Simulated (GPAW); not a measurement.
# AlN: convergence and level of theory in optics

Settings are changed, step by step, from a base run on AlN.

Program: GPAW 26.7.0. Level of theory: DFT, PBE, plane-wave PAW (GPAW data sets), scalar-relativistic, RPA, optical limit. Results are calculated unless marked as measured.

**1. The starting structure**

Symmetry: F-43m, No. 216, cubic system. The conventional cell has a = 4.368 Å, b = 4.368 Å, c = 4.368 Å, α = 90.00°, β = 90.00°, γ = 90.00°. Al has 4 N at 1.89 Å nearest. Nearest to N lie 4 Al at 1.89 Å. Farther neighbours and most contacts between anions are not listed.

**2. Ground state**

First the ground state: is it a metal or has it a gap?

This step: DFT, PBE, plane-wave PAW (GPAW data sets), scalar-relativistic, ground state (GPAW 26.7.0).

File gs.py:

```python
from ase import Atoms
from ase.dft.bandgap import bandgap
from gpaw import GPAW, PW, FermiDirac

atoms = Atoms(['Al', 'N'],
              cell=[[0.000000000000, 2.183993559600, 2.183993559600],
                    [2.183993559600, 0.000000000000, 2.183993559600],
                    [2.183993559600, 2.183993559600, 0.000000000000]],
              scaled_positions=[[0.000000000000, 0.000000000000, 0.000000000000],
                                [0.250000000000, 0.250000000000, 0.250000000000]],
              pbc=[True, True, True])
atoms.calc = GPAW(mode=PW(500), xc='PBE', kpts={'size': (9, 9, 9), 'gamma': True},
                  occupations=FermiDirac(0.05), maxiter=150, txt='gs.txt')
print('energy (eV)', atoms.get_potential_energy())
print('Fermi level (eV)', atoms.calc.get_fermi_level())
print('valence electrons', atoms.calc.get_number_of_electrons())
print('gap (eV)', bandgap(atoms.calc, output=None)[0])
print('direct gap (eV)', bandgap(atoms.calc, direct=True, output=None)[0])
atoms.calc.write('gs.gpw')
```

Run with:

```console
OMP_NUM_THREADS=1 python gs.py
```

Numbers of over 12 decimals in the logs are rounded to 6 here.

The log of the run:

```text
__  _  _
 | _ |_)|_||  |
 |__||  | ||/\| - 26.7.0

Versions:
  Python: 3.12.14
  ASE:    3.29.0
  Numpy:  2.5.5
  Scipy:  1.18.1
  Libxc:  7.0.0

Input parameters:
  mode=PW(ecut=500.0),
  kpts=MonkhorstPack(size=(9, 9, 9), gamma=True),
  maxiter=150,
  occupations=Occupations(name='fermi-dirac', width=0.05, fixmagmom=False),
  xc=XC(name='PBE')

Diagonalizing LCAO Hamiltonian
Converting LCAO to pw mode

           N
[...]
|          6 |        18.554 |     0.000 |
|          7 |        18.554 |     0.000 |

Gap: 3.463 eV
Transition (v -> c):
  (s=0, k=0, n=3, [0.00, 0.00, 0.00]) -> (s=0, k=30, n=4, [0.44, 0.44, 0.00])
Direct/indirect transitions are different
Direct gap: 4.111 eV
Transition at: (s=0, k=0, n=3, [0.00, 0.00, 0.00])

--- standard output ---
energy (eV) -14.211698
Fermi level (eV) 6.986134
valence electrons 8.0
gap (eV) 3.462880
direct gap (eV) 4.110783
[key lines of the parts left out:]
Converged in 8 steps
Free energy:     -14.211698
dipole moment: (-8.615108, -8.615108, -8.615108)  # |e|*Ang
```

Run time: 3 s. Hardware: 1 thread of Arm Neoverse V2, shared host; peak memory 0.12 GiB.

This step gave:

- energy: -14.21 eV
- Fermi energy: 6.986 eV
- gap on the k-mesh: 3.463 eV
- direct gap on the mesh: 4.111 eV
- electrons: 8

There is a gap, 3.46 eV on this mesh (points off the mesh can give less), so no carriers' term is needed.

**3. Bands for the response**

At the fixed density, many empty bands are solved on the mesh of the response, since the spectrum sums over them.

This step: DFT, PBE, plane-wave PAW (GPAW data sets), scalar-relativistic, bands at fixed density (GPAW 26.7.0).

File nscf.py:

```python
from ase.dft.bandgap import bandgap
from gpaw import GPAW, FermiDirac

calc = GPAW('gs.gpw').fixed_density(kpts={'size': (14, 14, 14), 'gamma': True}, nbands=23, convergence={'bands': 17},
                                    occupations=FermiDirac(0.001), txt='nscf.txt')
print('gap (eV)', bandgap(calc, output=None)[0])
print('direct gap (eV)', bandgap(calc, direct=True, output=None)[0])
print('top band over the Fermi level (eV)', min(calc.get_eigenvalues(kpt=k)[16] for k in range(len(calc.get_ibz_k_points()))) - calc.get_fermi_level())
calc.write('full.gpw', mode='all')
```

Run with:

```console
OMP_NUM_THREADS=1 python nscf.py
```

The log of the run:

```text
Diagonalizing LCAO Hamiltonian
Converting LCAO to pw mode
convergence criteria:
- Maximum integral of absolute [eigenst]ate change: 4e-08 eV^2 / valence electron
maximum number of iterations: 150

SCF iterations
|iter     |      energy | eigst |  dens |
|iter:   1||             | +3.04 |       |
|iter:   2||             | +1.30 |       |
|iter:   3||             | -1.19 |       |
|iter:   4||             | -2.97 |       |
|iter:   5||             | -5.10 |       |
|iter:   6||             | -6.73 |       |
|iter:   7||             | -7.72c|       |
SCF steps: 7
  __  _  _
 | _ |_)|_||  |
 |__||  | ||/\| - 26.7.0

Versions:
  Python: 3.12.14
  ASE:    3.29.0
  Numpy:  2.5.5
  Scipy:  1.18.1
  Libxc:  7.0.0

Input parameters:
  mode=PW(ecut=500.0),
  convergence={'bands': 17},
  gpts=array([16, 16, 16]),
  kpts=MonkhorstPack(size=(14, 14, 14), gamma=True),
  maxiter=150,
  nbands=23,
  occupations=Occupations(name='fermi-dirac', width=0.001, fixmagmom=False),
  parallel={},
  xc=XC(name='PBE')

--- standard output ---
gap (eV) 3.278063
direct gap (eV) 4.110783
top band over the Fermi level (eV) 29.979854
```

It took 12 s on 1 thread; peak memory 0.16 GiB.

This step gave:

| Item | Value |
| --- | --- |
| gap on the k-mesh | 3.278 eV |

**4. Dielectric function, RPA**

Local fields let the induced charge screen the field inside the cell, which as a rule lowers ε, most along directions where the density is uneven.

This step: DFT, PBE, plane-wave PAW (GPAW data sets), scalar-relativistic, RPA, optical limit (GPAW 26.7.0).

File df.py:

```python
from gpaw.response.df import DielectricFunction

df = DielectricFunction('full.gpw', frequencies={'type': 'nonlinear', 'domega0': 0.03, 'omega2': 8},
                        ecut=60,
                        eta=0.1,
                        nbands=17,
                        txt='df.txt')
for direction in ['x']:
    df.get_dielectric_function(xc='RPA', direction=direction, filename=f'df_{direction}.csv')
```

Run with:

```console
OMP_NUM_THREADS=1 python df.py
```

The log of the run:

```text
Using integrator: PointIntegrator
NonLinearFrequencyDescriptor(from 0.000 to 50.622 eV, 467 points)
Nonperiodic BCs:  [False False False]
Using integrator: PointIntegrator
NonLinearFrequencyDescriptor(from 0.000 to 50.622 eV, 467 points)
Nonperiodic BCs:  [False False False]

Calculating chi0 body with:
    Ground state adapter containing:
    Number of spins: 1
    Number of kpoints: 2744
    Number of irreducible kpoints: 104
    Number of completely occupied states: 4
    Number of partially occupied states: 4

    Linear response parametrization:
    q_c: [0.0, 0.0, 0.0]
[...]
Calculating chi0 optical extensions with:
    Ground state adapter containing:
    Number of spins: 1
    Number of kpoints: 2744
    Number of irreducible kpoints: 104
    Number of completely occupied states: 4
    Number of partially occupied states: 4

    Linear response parametrization:
    Number of frequency points: 467
    Planewave cutoff: 60.0
    Number of bands: 17
    Number of planewaves: 15
    Broadening (eta): 0.1
Integrating chi0 head and wings.

Symmetries of q_c:
    Direct symmetries (Uq -> q): 24
    Indirect symmetries (TUq -> q): 24
In total 48 allowed symmetries.

104 groups of equivalent kpoints. 96.209913% reduction.

Integral kind: spectral function wings
```

It took 2.8 s on 1 thread; peak memory 0.2 GiB.

This step gave:

* electronic dielectric constant ε∞, mean over x, y and z (by symmetry where fewer were run): 4.421
* main peak of Im epsilon, first axis: 7.288 eV

The Im ε, E ∥ x has structure finer than the step of the table below, so its rows give means over 0.5 eV, whole bins alone (the curve runs from 0 to 21.9 eV). Peaks (eV: height): 7.27: 8.04, 8.03: 8.03, 9.96: 4.69, 11.03: 4.82, 13.17: 4.84.

Values under the direct gap are tails of Lorentzian lines. The Im ε, E ∥ x by photon energy; means over each step:

```csv
photon energy (eV),"Im ε, E ∥ x"
0.5,0.00535
1.0,0.0111
1.5,0.0176
2.0,0.0257
2.5,0.0365
3.0,0.0529
3.5,0.0844
4.0,0.240
4.5,0.791
5.0,1.40
5.5,2.75
6.0,3.83
6.5,5.23
7.0,6.24
7.5,7.02
8.0,6.99
8.5,4.09
9.0,2.60
9.5,3.66
10.0,4.45
10.5,3.45
11.0,4.38
11.5,4.02
12.0,3.91
12.5,4.42
13.0,4.53
13.5,3.76
14.0,2.99
14.5,3.16
15.0,2.62
15.5,1.76
16.0,1.52
16.5,1.15
17.0,1.11
17.5,0.832
18.0,0.832
18.5,0.624
19.0,0.491
19.5,0.460
20.0,0.384
20.5,0.421
21.0,0.358
21.5,0.318
```

**5. ALDA kernel**

The adiabatic LDA kernel adds short-range exchange and correlation to the response; in crystals it binds no excitons.

This step: DFT, PBE, plane-wave PAW (GPAW data sets), scalar-relativistic, linear-response TDDFT with the ALDA kernel, optical limit (GPAW 26.7.0).

Edit df.py of step 4 so:

```diff
@@ -8,2 +8,2 @@
 for direction in ['x']:
-    df.get_dielectric_function(xc='RPA', direction=direction, filename=f'df_{direction}.csv')
+    df.get_dielectric_function(xc='ALDA', direction=direction, filename=f'df_{direction}.csv')
```

Run with:

```console
OMP_NUM_THREADS=1 python df.py
```

The log of the run:

```text
Using integrator: PointIntegrator
NonLinearFrequencyDescriptor(from 0.000 to 50.622 eV, 467 points)
Nonperiodic BCs:  [False False False]
Using integrator: PointIntegrator
NonLinearFrequencyDescriptor(from 0.000 to 50.622 eV, 467 points)
Nonperiodic BCs:  [False False False]

Calculating chi0 body with:
    Ground state adapter containing:
    Number of spins: 1
    Number of kpoints: 2744
    Number of irreducible kpoints: 104
    Number of completely occupied states: 4
    Number of partially occupied states: 4

    Linear response parametrization:
    q_c: [0.0, 0.0, 0.0]
[...]
Calculating chi0 optical extensions with:
    Ground state adapter containing:
    Number of spins: 1
    Number of kpoints: 2744
    Number of irreducible kpoints: 104
    Number of completely occupied states: 4
    Number of partially occupied states: 4

    Linear response parametrization:
    Number of frequency points: 467
    Planewave cutoff: 60.0
    Number of bands: 17
    Number of planewaves: 15
    Broadening (eta): 0.1
Integrating chi0 head and wings.

Symmetries of q_c:
    Direct symmetries (Uq -> q): 24
    Indirect symmetries (TUq -> q): 24
In total 48 allowed symmetries.

104 groups of equivalent kpoints. 96.209913% reduction.

Integral kind: spectral function wings
```

It took 3.2 s on 1 thread; peak memory 0.28 GiB.

This step gave:

- electronic dielectric constant ε∞, mean over x, y and z (by symmetry where fewer were run): 4.517
- main peak of Im epsilon, first axis: 7.278 eV

The Im ε has structure finer than the step of the table below, so its rows give means over 1 eV, whole bins alone (the curve runs from 0 to 21.9 eV). Peaks (eV: height): base run 7.3: 8.04, 8.0: 8.03, 10.0: 4.69, 11.0: 4.82, 13.2: 4.84; ALDA kernel 5.9: 4.47, 7.3: 8.17, 8.0: 8.16, 9.8: 4.65, 11.3: 5.34, 12.6: 5.32.

The runs together. Table of Im ε by photon energy; means over each step:

```csv
photon energy (eV),base run,ALDA kernel
1,0.0112,0.0115
2,0.0260,0.0269
3,0.0546,0.0563
4,0.287,0.292
5,1.65,1.70
6,3.81,4.02
7,6.36,6.56
8,6.36,6.44
9,2.98,3.07
10,4.05,4.01
11,4.17,4.55
12,3.92,4.36
13,4.44,4.68
14,3.16,3.17
15,2.54,2.38
16,1.49,1.41
17,1.04,0.995
18,0.786,0.734
19,0.510,0.476
20,0.410,0.394
21,0.365,0.351
```

ε∞ goes from 4.42 to 4.52 and the main peak hardly moves (7.288 to 7.278 eV), at about the same cost with the bands' step included (this step alone took 3.2 s, against 2.8 s).

**6. Results**

```yaml
electronic_dielectric_constant_eps_infinity_mean_over_x_y_and_z_by_symmetry_where_fewer_were_run_rpa: 4.42
main_peak_of_im_epsilon_first_axis: 7.29 eV
```

What this shows: ε∞ moves in “ALDA kernel” (+2 %). On the mesh the gap is 3.28 eV and the least direct gap 4.11 eV, so on this mesh the band edges lie at different points. In the base spectrum excitons and phonon-assisted transitions are missing; PBE gaps are as a rule too small, which pulls the onset down and ε∞ up. The sum runs over mesh points, so small or evenly spaced maxima can still be ripples of the mesh.

[Machine, clock and banner lines and Python warnings are left out of the logs.]

[Logs are printed without paths, hosts, clocks, repeated set-up lines and the standing remarks that a program may print on its own settings, such as how far it seeks lower states.]

[Hosts, paths, dates, database ids (printed as entryN), source tags and the programs' standing remarks are cut or masked in the printed files.]
